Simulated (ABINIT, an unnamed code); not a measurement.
# K2LiAlH6 (Fm-3m): G0W0 with ABINIT, start to end, part 3 of 3

How does a plane-wave GW calculation on K2LiAlH6 (Fm-3m) run from the first input to the gap?

ABINIT 10.8.3.22 (patched build); LDA and many-body steps on it, plane waves. Known limits of the many-body steps: not at the basis limit; coarse k mesh.

So far. Step 4 (Empty states on the mesh, 2×2×2 mesh, 224 bands): On this mesh the gap is 2.154 eV. Step 5 (Screening, 2×2×2 mesh, 204 bands, screening to 176.9 eV): Local fields lower ε∞ by 12 %. On a Γ-centred mesh this coarse the value itself is usually too large, while a short band sum pulls it down.

## Step 6: Self-energy, 2×2×2 mesh, 204 bands, screening to 176.9 eV

The self-energy is evaluated for the states that the input lists, and the levels follow from it, in one-shot runs by the linearised quasiparticle equation.

This step: G0W0 on LDA, plane waves, norm-conserving pseudopotentials.

The input, run.abi:

```
acell 3*1.0 Angstrom
rprim 
  -0.000000000000 3.880349530400 3.880349530400
  3.880349530400 0.000000000000 3.880349530400
  3.880349530400 3.880349530400 0.000000000000
ntypat 4
znucl 19 3 13 1
natom 10
typat 1 1 2 3 4 4 4 4 4 4
xred 
  0.750000000000 0.750000000000 0.750000000000
  0.250000000000 0.250000000000 0.250000000000
  0.500000000000 0.500000000000 0.500000000000
  0.000000000000 -0.000000000000 -0.000000000000
  0.772107360000 0.227892640000 0.227892640000
  0.772107360000 0.227892640000 0.772107360000
  0.227892640000 0.772107360000 0.772107360000
  0.227892640000 0.772107360000 0.227892640000
  0.227892640000 0.227892640000 0.772107360000
  0.772107360000 0.772107360000 0.227892640000
pp_dirpath "pseudos"
pseudos "K.upf, Li.upf, Al.upf, H.upf"
ecut 33
ngkpt 2 2 2
nshiftk 1
shiftk 0 0 0
kptopt 1
chksymbreak 0
istwfk *1
occopt 1
irdwfk 1
optdriver 4
nband 204
gwcalctyp 0
ecutsigx 33
symsigma 1
nkptgw 2
kptgw 
  0.5000000000 0.5000000000 0.0000000000
  0.0000000000 0.0000000000 0.0000000000
bdgw 
  14 18
  14 19
ecuteps 6.5
irdscr 1
ppmodel 1
indata_prefix "in"
outdata_prefix "out"
tmpdata_prefix "tmp"
```

Run with:

```sh
$ abinit run.abi > log
```

Numbers of over 12 decimals in the logs are rounded to 6 here.

Output:

```text
.Version 10.8.3.22 of ABINIT. v10.8.2 released Aug 2026.

 Symmetries : space group Fm -3 m (#225); Bravais cF (face-center cubic)
[... echo of the input left out ...]
== DATASET  1 ==================================================================
-   mpi_nproc: 1, omp_nthreads: -1 (-1 if OMP is not activated)

--- !DatasetInfo
iteration_state: {dtset: 1, }
dimensions: {natom: 10, nkpt: 3, mband: 204, nsppol: 1, nspinor: 1, nspden: 1, mpw: 7144, }
cutoff_energies: {ecut:  33.0, pawecutdg:  -1.0, }
electrons: {nelect:   3.00000000E+01, charge:   0.00000000E+00, occopt:   1.00000000E+00, tsmear:   1.00000000E-02, }

 SIGMA: Calculation of the GW corrections

 Based on a program developped by R.W. Godby, V. Olevano, G. Onida, and L. Reining.
 Incorporated in ABINIT by V. Olevano, G.-M. Rignanese, and M. Torrent.
.Using double precision arithmetic ; gwpc =  8

[... cell and pseudopotentials left out ...]
--------------------------------------------------------------------------------

 ==== K-mesh for the wavefunctions ====
 Number of points in the irreducible wedge :     3
[... list of points left out ...]
 Together with 48 symmetry operations and time-reversal symmetry
 yields     8 points in the full Brillouin Zone.

 ==== Q-mesh for screening function ====
 Number of points in the irreducible wedge :     3
[... list of points left out ...]
 Together with 48 symmetry operations and time-reversal symmetry
 yields     8 points in the full Brillouin Zone.

 vcoul_init : cutoff-mode = AUXILIARY_FUNCTION
 q-points for optical limit:   1
     1)      0.000010    0.000020    0.000030
 setmesh: FFT mesh size selected  =    54x   54x   54
          total number of points  =       157464

 Number of electrons calculated from density =   30.0000; Expected =   30.0000
 average of density, n =  0.038044
 r_s =    1.8445
 omega_plasma =   18.8147 [eV]

 === KS Band Gaps ===
  >>>> For spin  1
   Minimum direct gap =   2.7262 [eV], located at k-point      :   0.0000  0.0000  0.0000
   Fundamental gap    =   2.1545 [eV], Top of valence bands at :   0.5000  0.5000  0.0000
                                       Bottom of conduction at :   0.0000  0.0000  0.0000
 SIGMA fundamental parameters:
 PLASMON POLE MODEL  1
 number of plane-waves for SigmaX                 7119
 number of plane-waves for SigmaC and W            609
 number of plane-waves for wavefunctions          7119
 number of bands                                   204
 number of independent spin polarizations            1
 number of spinorial components                      1
 number of k-points in IBZ                           3
 number of q-points in IBZ                           3
 number of symmetry operations                      48
 number of k-points in BZ                            8
 number of q-points in BZ                            8
 number of frequencies for dSigma/dE                 9
 frequency step for dSigma/dE [eV]                0.25
 number of omega for Sigma on real axis              0
 max omega for Sigma on real axis  [eV]           0.00
 zcut for avoiding poles [eV]                     0.10

 EPSILON^-1 parameters (SCR file):
 dimension of the eps^-1 matrix on file            609
 dimension of the eps^-1 matrix used               609
 number of plane-waves for wavefunctions          7119
 number of bands                                   204
 number of q-points in IBZ                           3
 number of frequencies                               2
 number of real frequencies                          1
 number of imag frequencies                          1

 matrix elements of self-energy operator (all in [eV])

 Perturbative Calculation

--- !SelfEnergy_ee
iteration_state: {dtset: 1, }
kpoint     : [   0.500,    0.500,    0.000, ]
spin       : 1
KS_gap     :    3.368
QP_gap     :    5.712
Delta_QP_KS:    2.343
data: !SigmaeeData |
     Band     E0 <VxcDFT>   SigX SigC(E0)      Z dSigC/dE  Sig(E)    E-E0       E
       14  -0.020 -10.407 -13.655   1.808   0.776  -0.289 -11.524  -1.118  -1.138
       15   2.200 -11.328 -14.264   1.524   0.797  -0.254 -12.454  -1.126   1.075
       16   5.569  -8.666  -3.769  -3.434   0.832  -0.202  -7.449   1.218   6.786
       17   6.928  -8.995  -3.828  -3.599   0.823  -0.216  -7.705   1.290   8.218
       18   6.928  -8.995  -3.828  -3.599   0.823  -0.216  -7.705   1.290   8.218

--- !SelfEnergy_ee
iteration_state: {dtset: 1, }
kpoint     : [   0.000,    0.000,    0.000, ]
spin       : 1
KS_gap     :    2.726
QP_gap     :    4.719
Delta_QP_KS:    1.993
data: !SigmaeeData |
     Band     E0 <VxcDFT>   SigX SigC(E0)      Z dSigC/dE  Sig(E)    E-E0       E
       14   1.629 -10.927 -13.778   1.538   0.802  -0.246 -11.980  -1.053   0.575
       15   1.629 -10.927 -13.778   1.538   0.802  -0.246 -11.980  -1.053   0.575
       16   4.355  -8.665  -4.226  -3.299   0.824  -0.214  -7.726   0.939   5.294
       17   7.342  -8.598  -3.679  -3.643   0.818  -0.223  -7.555   1.043   8.385
       18   7.342  -8.598  -3.679  -3.643   0.818  -0.223  -7.555   1.043   8.385
       19   7.342  -8.598  -3.679  -3.643   0.818  -0.223  -7.555   1.043   8.385

== END DATASET(S) ==============================================================
================================================================================

 -outvars: echo values of variables after computation  --------
           etotal      0.0000000000E+00
            nband         204
             nkpt           3
          spgroup         225
 [... the other variables as echoed above ...]

 Calculation completed.
```

Numbers from this step:

* G0W0 gap on the points computed: 4.219 eV
* starting gap on the mesh: 2.154 eV
* k of the valence top: 0.5, 0.5, 0
* k of the conduction bottom: 0, 0, 0
* Z at the valence top: 0.797
* Z at the conduction bottom: 0.824
* least direct G0W0 gap on the computed points: 4.719 eV

The gap on the mesh goes from 2.15 eV to 4.22 eV, a correction of +2.06 eV.

Limits: finite bands, cutoff and mesh; coarse k mesh. v1 is the top filled band, c1 the lowest empty one. The levels before and after the correction (eV, zero at the valence-band top of each column):

```csv
,conduction bottom,valence top
Kohn-Sham,2.15,0.00
G0W0,4.22,0.00
```

```csv
,level,energy (eV)
Kohn-Sham,(0.5 0.5 0) v2,-2.221
Kohn-Sham,(0.5 0.5 0) v1,0.000
Kohn-Sham,(0.5 0.5 0) c1,3.368
Kohn-Sham,(0.5 0.5 0) c2-c3,4.727
Kohn-Sham,Γ v2-v1,-0.572
Kohn-Sham,Γ c1,2.154
Kohn-Sham,Γ c2-c4,5.141
G0W0,(0.5 0.5 0) v2,-2.213
G0W0,(0.5 0.5 0) v1,0.000
G0W0,(0.5 0.5 0) c1,5.711
G0W0,(0.5 0.5 0) c2-c3,7.143
G0W0,Γ v2-v1,-0.500
G0W0,Γ c1,4.219
G0W0,Γ c2-c4,7.310
```

## Step 8: Summary of results

```yaml
lda_gap: 2.15 eV, indirect
g0w0_gap_on_the_mesh: 4.22 eV
gw_settings: 2×2×2 mesh, 204 bands, screening to 176.9 eV, Godby-Needs plasmon pole
known_limits: not at the basis limit; coarse k mesh
```

What this shows: G0W0 moves the gap on the mesh from 2.15 eV to 4.22 eV (+2.06 eV), with Z of 0.80 and 0.82 at the edges. Local fields lower the RPA ε∞ on this mesh from 4.83 to 4.25; a Γ-centred mesh this coarse tends to raise both, most where the direct gap is narrow, while a short band sum lowers them. Only 2 of the mesh's irreducible points were corrected, so a valley elsewhere could overtake. The dearest step here is «empty states on the mesh». Bands and cutoff are finite, so the gap is not at the basis limit. The miss can reach some tenths of an eV and take either sign; the mesh is an error of its own. In the G0W0 run levels were corrected at 2 k points alone, so a gap called «on the mesh» is the least over those, and an edge elsewhere would be missed. The 2×2×2 mesh is coarse for this cell, which bears on the long-range parts of exchange and screening.

[Paths, hosts, dates, memory and timing lines, banners, echoed tables and standing remarks are left out of the program output.]

[Logs are printed without paths, hosts, clocks, repeated set-up lines and the standing remarks that a program may print on its own settings, such as how far it seeks lower states.]

[Runs of the session that timed out or met a known fault of the program may be left out.]

[Hosts, paths, dates, database ids (printed as entryN), source tags and the programs' standing remarks are cut or masked in the printed files.]

[G0W0 gaps are taken among the corrected bands and points alone; a level outside them can change the order at an edge.]

[Where the unnamed code stands beside ABINIT at settings called matched, ABINIT's density can come from a denser mesh and the files from another edition; pairs whose starting gaps differed by over 0.03 eV were left out, so agreement reads better than it is.]
